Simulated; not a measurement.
# Levels of theory for the phonons of ScAl3 (Pm-3m), part 2 of 3

Wanted: the same phonon run on ScAl3 (Pm-3m) at several levels of theory.

DFT PBEsol, scalar-relativistic, plane waves, PAW; PAW set soft_1 (the session's first sound run).

So far. Step 3 (Tight relaxation): The forces vanish by symmetry and the pressure is 0.000 GPa, within the tolerances set. The cell now holds 16.87 Å³/atom.

**4. Phonons at this level, cutoff 420 eV, level PBEsol, PAW; PAW set soft 1**

Phonons at the base level, against which the other rungs are read.

The input, input.yaml:

```yaml
crystal:
  lattice:
    - [4.0714763105, 0.0, 0.0]
    - [0.0, 4.0714763105, 0.0]
    - [0.0, 0.0, 4.0714763105]
  atoms:
    - { symbol: Sc, position: [0.0, 0.0, 0.0] }
    - { symbol: Al, position: [0.5, 0.0, 0.5] }
    - { symbol: Al, position: [0.0, 0.5, 0.5] }
    - { symbol: Al, position: [0.5, 0.5, 0.0] }
kpoints:
  mp_grid: { grid: [12, 12, 12] }
hamiltonian:
  xc: pbesol
  pseudopotentials: { kind: paw, paw: { folder: soft_1 }, xc_functional: pbe }
scf:
  occupations: { method: methfessel_paxton, width: 0.2 }
output:
  eigenvalues: true
phonons:
  method: dfpt
```

Launch:

```sh
$ dft run input.yaml --threads 4 --pin off --max-ram 16384MiB --backend cpu --events-out ev --progress --plain --runs-dir out
```

Numbers of over 12 decimals in the logs are rounded to 6 here.

The program printed:

```text
zone centre: on kpoints.mp_grid the ground state, and the responses unless they are solved on pairs of k-points, stand on 343 of the mesh's 1728 k-points, reduced under 8 symmetry operations, with k and −k counted as one. Each operation leaves every solved displacement unchanged or reverses it
[...]
Crystal: 4 atoms, lattice volume = 67.493 Å³
Basis set: ecut = 420 eV, 1357 PW (Γ), exchange–correlation on 60×60×60 points (8 copies of the dense FFT grid, shifted against one another)
Bands: 14, of which v1, the nominal top of the filled ones, is band 10 counted from 1 (9 counted from 0)
Symmetry: 48 space group operations
k-points: 343 of 1728 (irreducible under 8 space group operations)
[...]
SCF iter   1: F=—  HF=-3687.266955 eV  |F-HF|=—  |Δ(HF+E_count)|=         —  Δρ=2.63e-2  dr2=9.22e-1  ethr=3.10e-3  ⟨swp⟩=5.2  Hψ=25166  notcnv=0
[...]
SCF iter   9: F=-3686.909184 eV  HF=-3686.909184 eV  |F-HF|=4.55e-13  |Δ(HF+E_count)|=  5.00e-12  S|Δr|=    0.00e0  Δρ=2.44e-8  dr2=4.87e-13  ethr=1.00e-12  ⟨swp⟩=4.4  Hψ=17098  notcnv=0
SCF 1 converged in 9 iterations: F = -3686.909184 eV  dr2 = 4.87e-13
[...]
DFPT response loops at Γ: preconditioner auto → Kerker (q_TF=auto, 2.228 Å⁻¹) (partly filled bands, converged f_vac=0.000); β = 1.00, the filter's whole step (`scf.mixing.beta` (0.50) is not read by the response loops under this deck's `scf.mixing.preconditioner`; to damp them name `kerker` or `kerker_dos`, under which they read `scf.mixing.beta`, and type it under 1.00, their step now; both keys bind the ground state too); Broyden in place of MSR1
SCF converged after 9 iterations
[...]
Free energy (F): -3686.909184 eV
[...]
Internal energy: -3686.909221 eV  (E = F + TS)
E sigma→0 (E₀):  -3686.909193 eV
Entropy (-TS):   0.000037 eV (0.009 meV/atom)
Fermi energy:    9.263690 eV
[...]
--- Band table (eV; the first three rows and the last of 343) ---
  k-point 0: bands = [... 6 lower, 6.6106, 7.4416, 7.4416, 7.4416, 10.4669, 10.5542, 10.5542, 10.5542]
  k-point 1: bands = [... 6 lower, 6.6609, 7.4488, 7.4488, 7.8480, 10.5157, 10.5157, 10.5750, 10.7470]
  k-point 2: bands = [... 6 lower, 6.8087, 7.4671, 7.4671, 8.3731, 10.4262, 10.4262, 10.6332, 11.3994]
  k-point 342: bands = [... 6 lower, 4.4412, 4.7363, 6.2930, 6.2930, 6.2930, 10.1944, 11.8861, 11.8861]
--- Phonons (Γ-DFPT): 3 representative perturbations + reference, on 343 of 1728 k-points (Σ response iterations 9) ---
  k mesh reduced under 8 symmetry operations, with k and −k counted as one. Each operation leaves every solved displacement unchanged or reverses it
  ASR residual: 7.901e-6 → 0.000e0 eV/Å²; symmetrization residual: 3.146e-6 eV/Å²
  ASR residual per site (eV/Å²): 3.08e-6 7.90e-6 7.90e-6 7.90e-6
  Γ frequencies (cm⁻¹): 0.00 0.00 0.00 243.56 243.56 243.56 259.41 259.41 259.41 338.02 338.02 338.02
  non-analytic LO–TO correction: not included (Born effective charges unavailable; polar crystals: no LO–TO splitting at Γ)
```

The job ended after 35 s (4 threads of Arm Neoverse V1, shared host; peak memory 1.3 GiB).

Numbers from this step:

```
sum-rule residual before enforcement                    : 7.90e-6 eV/Å²
point group                                             : m-3m
highest optical mode at the zone centre (no LO-TO term) : 338.0 cm⁻¹
lowest optical zone-centre mode                         : 243.6 cm⁻¹
```

Patterns of degenerate modes are one choice out of their space. Modes at Γ, with each element's share of the kinetic energy:

```tsv
mode	frequency (cm⁻¹)	symmetry	Sc %	Al %
1	0.0	acoustic	36	64
2	0.0	acoustic	36	64
3	0.0	acoustic	36	64
4	243.6	T1u	25	75
5	243.6	T1u	25	75
6	243.6	T1u	25	75
7	259.4	T2u	0	100
8	259.4	T2u	0	100
9	259.4	T2u	0	100
10	338.0	T1u	39	61
11	338.0	T1u	39	61
12	338.0	T1u	39	61
```

Displacements in mode 5 (243.6 cm⁻¹), the largest set to 1:
```
Sc1 -0.06 -0.46  0.38
Al2 -0.01  1.00  0.10
Al3  0.12 -0.12  0.10
Al4 -0.01 -0.12 -0.83
```

Displacements in mode 11 (338.0 cm⁻¹), the largest set to 1:
```
Sc1  0.00 -0.74  0.92
Al2  0.00 -0.37 -1.00
Al3  0.00  0.80 -1.00
Al4  0.00  0.80  0.46
```

Acoustic zeros apart, the lowest mode solved is real, 244 cm⁻¹.

**5. Relaxation at the next level, cutoff 420 eV, level LDA, PAW; PAW set soft 1**

LDA is the simplest rung. It overbinds, so a smaller cell is to be expected. The cell is relaxed at this level first, starting from the base cell; the level goes from PBEsol, PAW; PAW set soft_1 to LDA, PAW; PAW set soft_1.

This step: DFT LDA, scalar-relativistic, plane waves, PAW; PAW set soft_1.

input.yaml, the sections that differ from step 4:

```yaml
hamiltonian:
  xc: lda
  pseudopotentials: { kind: paw, paw: { folder: soft_1 }, xc_functional: pbe }
output:
  forces: true
  stress: true
  eigenvalues: true
relax:
  adjacent_minimum: "off"
  f_tol: 0.001
  max_steps: 60
  cell: { stress_tol: 0.01 }
# crystal, kpoints, scf: as in step 4
# phonons: removed
```

The program printed:

```text
[...]
Crystal: 4 atoms, lattice volume = 67.493 Å³
Basis set: ecut = 420 eV, 1357 PW (Γ)
Bands: 14, of which v1, the nominal top of the filled ones, is band 10 counted from 1 (9 counted from 0)
Symmetry: 48 space group operations
[...]
k-points: 84 of 1728
[...]
--- Relaxed structure (4 steps of the walk, 4 accepted, 1 SCFs on fresh bases) ---
[...]
cell:  # Å, volume = 65.5403 Å³
    - [4.031835, 0, 0]
    - [0, 4.031835, 0]
    - [0, 0, 4.031835]
  atoms:
    - { symbol: Sc, position: [0, 0, 0] }
    - { symbol: Al, position: [0.500000, 0, 0.500000] }
    - { symbol: Al, position: [0, 0.500000, 0.500000] }
    - { symbol: Al, position: [0.500000, 0.500000, 0] }
[key lines of the parts left out:]
SCF converged after 5 iterations
Free energy (F): -3629.641409 eV
Fermi energy:    9.422388 eV
P = ⅓ Tr σ = -0.0097 GPa (-0.097 kbar)
```

It took 7.5 s on 4 threads; peak memory 0.4 GiB.

Relaxation path:

```tsv
step	energy less that of the first step (eV)	largest force component (eV/Å)	pressure (GPa)	volume (Å³)
1	0.0000	0.0000	-2.68	67.49
2	-0.0096	0.0000	1.95	64.28
3	-0.0170	0.0000	-0.09	65.60
4	-0.0170	0.0000	0.00	65.54
5*	-0.0168	0.0000	-0.01	65.54
```

Relaxation steps marked * repeat the geometry before them on a plane-wave basis chosen anew for their cell, so energy and pressure can jump there.

Forces are held to the 48 operations that the run works with; a distortion that breaks them can't arise in this run.

```tsv
conventional cell, symmetrised	before	after	change
a (Å)	4.071	4.032	-1.0 %
b (Å)	4.071	4.032	-1.0 %
c (Å)	4.071	4.032	-1.0 %
volume (Å³/atom)	16.87	16.39	-2.9 %
```

Final coordinates:

```xyz
4
Lattice="4.0318 0.0000 0.0000 0.0000 4.0318 0.0000 0.0000 0.0000 4.0318" Properties=species:S:1:pos:R:3 pbc="T T T"
Sc    0.0000    0.0000    0.0000
Al    2.0159    0.0000    2.0159
Al    0.0000    2.0159    2.0159
Al    2.0159    2.0159    0.0000
```

This step gave:

```
pressure        : -0.009725 GPa
volume per atom : 16.39 Å³
```

The volume is 16.39 Å³/atom, -2.9 % against the base level.

**6. Phonons at this level, cutoff 420 eV, level LDA, PAW; PAW set soft 1**

Phonons at this level's own cell.

input.yaml, the sections that differ from step 5:

```yaml
crystal:
  lattice:
    - [4.0318351672, 0.0, 0.0]
    - [0.0, 4.0318351672, 0.0]
    - [0.0, 0.0, 4.0318351672]
  atoms:
    - { symbol: Sc, position: [0.0, 0.0, 0.0] }
    - { symbol: Al, position: [0.5, 0.0, 0.5] }
    - { symbol: Al, position: [0.0, 0.5, 0.5] }
    - { symbol: Al, position: [0.5, 0.5, 0.0] }
output:
  eigenvalues: true
phonons:
  method: dfpt
# kpoints, hamiltonian, scf: as in step 5
# relax: removed
```

The program printed:

```text
[...]
Crystal: 4 atoms, lattice volume = 65.540 Å³
Basis set: ecut = 420 eV, 1309 PW (Γ), exchange–correlation on 54×54×54 points (8 copies of the dense FFT grid, shifted against one another)
Bands: 14, of which v1, the nominal top of the filled ones, is band 10 counted from 1 (9 counted from 0)
Symmetry: 48 space group operations
k-points: 343 of 1728 (irreducible under 8 space group operations)
[...]
k-point 1: bands = [... 6 lower, 6.7818, 7.6288, 7.6288, 8.0111, 10.6739, 10.6739, 10.7294, 10.9819]
  k-point 2: bands = [... 6 lower, 6.9309, 7.6382, 7.6382, 8.5315, 10.5968, 10.5968, 10.7892, 11.6400]
  k-point 342: bands = [... 6 lower, 4.5419, 4.8467, 6.4869, 6.4869, 6.4869, 10.4654, 12.0642, 12.0642]
[...]
ASR residual: 3.407e-5 → 0.000e0 eV/Å²; symmetrization residual: 3.004e-6 eV/Å²
  ASR residual per site (eV/Å²): 3.41e-5 1.94e-5 1.94e-5 1.94e-5
[...]
[key lines of the parts left out:]
SCF converged after 9 iterations
Free energy (F): -3629.641408 eV
Fermi energy:    9.422388 eV
```

The job ended after 35 s (4 threads; peak memory 1.3 GiB; 2.2 min of CPU time).

Patterns of degenerate modes are one choice out of their space. Modes at Γ, with each element's share of the kinetic energy:

```tsv
mode	frequency (cm⁻¹)	symmetry	Sc %	Al %
1	0.0	acoustic	36	64
2	0.0	acoustic	36	64
3	0.0	acoustic	36	64
4	248.3	T1u	25	75
5	248.3	T1u	25	75
6	248.3	T1u	25	75
7	261.6	T2u	0	100
8	261.6	T2u	0	100
9	261.6	T2u	0	100
10	342.8	T1u	39	61
11	342.8	T1u	39	61
12	342.8	T1u	39	61
```

The highest optical mode at the zone centre (no LO-TO term) is 342.8 cm⁻¹, +4.7 cm⁻¹ against the base run, at a volume -2.9 % from the base. Acoustic zeros apart, the lowest mode solved is real, 248 cm⁻¹.

**7. Relaxation at the next level, cutoff 420 eV, level PBE, PAW; PAW set soft 1**

PBE is the common GGA; it tends to give cells a little large. The cell is relaxed at this level first, starting from the base cell; the level goes from PBEsol, PAW; PAW set soft_1 to PBE, PAW; PAW set soft_1.

This step: DFT PBE, scalar-relativistic, plane waves, PAW; PAW set soft_1.

The input, input.yaml:

```yaml
crystal:
  lattice:
    - [4.0714763105, 0.0, 0.0]
    - [0.0, 4.0714763105, 0.0]
    - [0.0, 0.0, 4.0714763105]
  atoms:
    - { symbol: Sc, position: [0.0, 0.0, 0.0] }
    - { symbol: Al, position: [0.5, 0.0, 0.5] }
    - { symbol: Al, position: [0.0, 0.5, 0.5] }
    - { symbol: Al, position: [0.5, 0.5, 0.0] }
kpoints:
  mp_grid: { grid: [12, 12, 12] }
hamiltonian:
  xc: pbe
  pseudopotentials: { kind: paw, paw: { folder: soft_1 } }
scf:
  occupations: { method: methfessel_paxton, width: 0.2 }
output:
  forces: true
  stress: true
  eigenvalues: true
  write_density: true
  write_potential: true
  elf: true
  volumetric_format: npy
relax:
  adjacent_minimum: "off"
  f_tol: 0.001
  max_steps: 60
  cell: { stress_tol: 0.01 }
```

The program printed:

```text
[...]
Crystal: 4 atoms, lattice volume = 67.493 Å³
Basis set: ecut = 420 eV, 1357 PW (Γ), exchange–correlation on 60×60×60 points (8 copies of the dense FFT grid, shifted against one another)
Bands: 14, of which v1, the nominal top of the filled ones, is band 10 counted from 1 (9 counted from 0)
Symmetry: 48 space group operations
[...]
k-points: 84 of 1728
[...]
k-point 83: bands = [... 6 lower, 4.2792, 4.6336, 6.1116, 6.1116, 6.1116, 9.9794, 11.6399, 11.6399]
--- Relaxed structure (4 steps of the walk, 4 accepted, 1 SCFs on fresh bases) ---
[...]
cell:  # Å, volume = 69.1954 Å³
    - [4.105433, 0, 0]
    - [0, 4.105433, 0.0]
    - [0, 0.0, 4.105433]
  atoms:
    - { symbol: Sc, position: [0, 0, 0] }
    - { symbol: Al, position: [0.5, 0, 0.5] }
    - { symbol: Al, position: [0, 0.5, 0.5] }
    - { symbol: Al, position: [0.5, 0.5, 0] }
[key lines of the parts left out:]
SCF converged after 6 iterations
Free energy (F): -3750.136947 eV
Fermi energy:    9.075831 eV
P = ⅓ Tr σ = 0.0064 GPa (0.064 kbar)
```

Run time: 8 s. Hardware: 4 threads; peak memory 0.42 GiB.

The steps of the relaxation:

```tsv
step	energy less that of the first step (eV)	largest force component (eV/Å)	pressure (GPa)	volume (Å³)
1	0.0000	0.0000	2.28	67.49
2	-0.0066	0.0000	-1.35	70.31
3	-0.0115	0.0000	-0.05	69.24
4	-0.0115	0.0000	0.00	69.20
5*	-0.0119	0.0000	0.01	69.20
```

Relaxation steps marked * repeat the geometry before them on a plane-wave basis chosen anew for their cell, so energy and pressure can jump there.

The run keeps the 48 symmetry operations that it works with, so distortions that break them were not tested.

```tsv
conventional cell, symmetrised	before	after	change
a (Å)	4.071	4.105	+0.8 %
b (Å)	4.071	4.105	+0.8 %
c (Å)	4.071	4.105	+0.8 %
volume (Å³/atom)	16.87	17.30	+2.5 %
```

The relaxed structure:

```cif
data_structure
_symmetry_space_group_name_H-M 'P 1'
_symmetry_Int_Tables_number 1
_cell_length_a 4.1054
_cell_length_b 4.1054
_cell_length_c 4.1054
_cell_angle_alpha 90.000
_cell_angle_beta 90.000
_cell_angle_gamma 90.000
_cell_volume 69.20
loop_
_atom_site_label
_atom_site_type_symbol
_atom_site_fract_x
_atom_site_fract_y
_atom_site_fract_z
_atom_site_occupancy
Sc1 Sc 0.00000 0.00000 0.00000 1
Al2 Al 0.50000 0.00000 0.50000 1
Al3 Al 0.00000 0.50000 0.50000 1
Al4 Al 0.50000 0.50000 0.00000 1
```

The volume is 17.30 Å³/atom, +2.5 % against the base level.

The cell grew by 2.5 % in volume.

**8. Phonons at this level, cutoff 420 eV, level PBE, PAW; PAW set soft 1**

Phonons at this level's own cell.

input.yaml, the sections that differ from step 7:

```yaml
crystal:
  lattice:
    - [4.1054332736, 0.0, 0.0]
    - [0.0, 4.1054332736, 0.0]
    - [0.0, 0.0, 4.1054332736]
  atoms:
    - { symbol: Sc, position: [0.0, 0.0, 0.0] }
    - { symbol: Al, position: [0.5, 0.0, 0.5] }
    - { symbol: Al, position: [0.0, 0.5, 0.5] }
    - { symbol: Al, position: [0.5, 0.5, 0.0] }
output:
  eigenvalues: true
phonons:
  method: dfpt
# kpoints, hamiltonian, scf: as in step 7
# relax: removed
```

The program printed:

```text
[...]
Crystal: 4 atoms, lattice volume = 69.195 Å³
Basis set: ecut = 420 eV, 1357 PW (Γ), exchange–correlation on 60×60×60 points (8 copies of the dense FFT grid, shifted against one another)
Bands: 14, of which v1, the nominal top of the filled ones, is band 10 counted from 1 (9 counted from 0)
Symmetry: 48 space group operations
k-points: 343 of 1728 (irreducible under 8 space group operations)
[...]
k-point 1: bands = [... 6 lower, 6.5002, 7.2573, 7.2573, 7.6700, 10.3112, 10.3112, 10.3709, 10.5811]
  k-point 2: bands = [... 6 lower, 6.6487, 7.2812, 7.2812, 8.2045, 10.2175, 10.2175, 10.4267, 11.2133]
  k-point 342: bands = [... 6 lower, 4.2792, 4.6336, 6.1116, 6.1116, 6.1116, 9.9794, 11.6399, 11.6399]
[...]
ASR residual: 5.307e-5 → 0.000e0 eV/Å²; symmetrization residual: 2.076e-6 eV/Å²
  ASR residual per site (eV/Å²): 5.31e-5 2.04e-5 2.04e-5 2.04e-5
[...]
[key lines of the parts left out:]
SCF converged after 9 iterations
Free energy (F): -3750.136947 eV
Fermi energy:    9.075831 eV
```

Elapsed: 36 s, on 4 threads; peak memory 1.3 GiB; 2.3 min of CPU time.

The highest optical mode at the zone centre (no LO-TO term) is 329.0 cm⁻¹, -9.0 cm⁻¹ against the base run, at a volume +2.5 % from the base. Acoustic zeros apart, the lowest mode solved is real, 233 cm⁻¹.

**9. Relaxation at the next level, cutoff 420 eV, level PBE+D3(BJ), PAW; PAW set soft 1**

PBE is the common GGA; it tends to give cells a little large. A dispersion correction is added, which pulls weakly bound parts together and so changes the cell and the soft modes. The cell is relaxed at this level first, starting from the base cell; the level goes from PBEsol, PAW; PAW set soft_1 to PBE+D3(BJ), PAW; PAW set soft_1. More than one thing changes, so a shift can't be laid on one alone.

This step: DFT PBE+D3(BJ), scalar-relativistic, plane waves, PAW; PAW set soft_1.

The input, input.yaml:

```yaml
crystal:
  lattice:
    - [4.0714763105, 0.0, 0.0]
    - [0.0, 4.0714763105, 0.0]
    - [0.0, 0.0, 4.0714763105]
  atoms:
    - { symbol: Sc, position: [0.0, 0.0, 0.0] }
    - { symbol: Al, position: [0.5, 0.0, 0.5] }
    - { symbol: Al, position: [0.0, 0.5, 0.5] }
    - { symbol: Al, position: [0.5, 0.5, 0.0] }
kpoints:
  mp_grid: { grid: [12, 12, 12] }
hamiltonian:
  xc: pbe
  dispersion: d3bj
  pseudopotentials: { kind: paw, paw: { folder: soft_1 } }
scf:
  occupations: { method: methfessel_paxton, width: 0.2 }
output:
  forces: true
  stress: true
  eigenvalues: true
  write_density: true
  write_potential: true
  elf: true
  volumetric_format: npy
relax:
  adjacent_minimum: "off"
  f_tol: 0.001
  max_steps: 60
  cell: { stress_tol: 0.01 }
```

The program printed:

```text
[...]
Crystal: 4 atoms, lattice volume = 67.493 Å³
Basis set: ecut = 420 eV, 1357 PW (Γ), exchange–correlation on 60×60×60 points (8 copies of the dense FFT grid, shifted against one another)
Bands: 14, of which v1, the nominal top of the filled ones, is band 10 counted from 1 (9 counted from 0)
Symmetry: 48 space group operations
[...]
k-points: 84 of 1728
[...]
k-point 83: bands = [... 6 lower, 4.6678, 4.9374, 6.5261, 6.5261, 6.5261, 10.5365, 12.2080, 12.2080]
--- Relaxed structure (4 steps of the walk, 4 accepted, 1 SCFs on fresh bases) ---
[...]
cell:  # Å, volume = 66.3866 Å³
    - [4.049115, 0, 0.0]
    - [0, 4.049115, 0]
    - [0, 0, 4.049115]
  atoms:
    - { symbol: Sc, position: [0, 0, 0] }
    - { symbol: Al, position: [0.5, 0, 0.5] }
    - { symbol: Al, position: [0, 0.5, 0.5] }
    - { symbol: Al, position: [0.5, 0.5, 0] }
[key lines of the parts left out:]
SCF converged after 6 iterations
Free energy (F): -3751.665924 eV
Fermi energy:    9.528068 eV
P = ⅓ Tr σ = -0.0043 GPa (-0.043 kbar)
```

It took 7.9 s on 4 threads; peak memory 0.42 GiB; 29 s of CPU time.

Relaxation path:

```tsv
step	energy less that of the first step (eV)	largest force component (eV/Å)	pressure (GPa)	volume (Å³)
1	0.0000	0.0000	-1.51	67.49
2	-0.0033	0.0000	1.06	65.67
3	-0.0055	0.0000	-0.03	66.41
4	-0.0055	0.0000	0.00	66.39
5*	-0.0053	0.0000	0.00	66.39
```

Relaxation steps marked * repeat the geometry before them on a plane-wave basis chosen anew for their cell, so energy and pressure can jump there.

The run keeps the 48 symmetry operations that it works with, so distortions that break them were not tested.

```tsv
conventional cell, symmetrised	before	after	change
a (Å)	4.071	4.049	-0.5 %
b (Å)	4.071	4.049	-0.5 %
c (Å)	4.071	4.049	-0.5 %
volume (Å³/atom)	16.87	16.60	-1.6 %
```

Final coordinates:

```cif
data_structure
_symmetry_space_group_name_H-M 'P 1'
_symmetry_Int_Tables_number 1
_cell_length_a 4.0491
_cell_length_b 4.0491
_cell_length_c 4.0491
_cell_angle_alpha 90.000
_cell_angle_beta 90.000
_cell_angle_gamma 90.000
_cell_volume 66.39
loop_
_atom_site_label
_atom_site_type_symbol
_atom_site_fract_x
_atom_site_fract_y
_atom_site_fract_z
_atom_site_occupancy
Sc1 Sc 0.00000 0.00000 0.00000 1
Al2 Al 0.50000 0.00000 0.50000 1
Al3 Al 0.00000 0.50000 0.50000 1
Al4 Al 0.50000 0.50000 0.00000 1
```

The volume is 16.60 Å³/atom, -1.6 % against the base level.

The cell shrank by 1.6 % in volume.

(Continued in part 3 of 3.)

[Logs are printed without paths, hosts, clocks, repeated set-up lines and the standing remarks that a program may print on its own settings, such as how far it seeks lower states.]

[Hosts, paths, dates, database ids (printed as entryN), source tags and the programs' standing remarks are cut or masked in the printed files.]
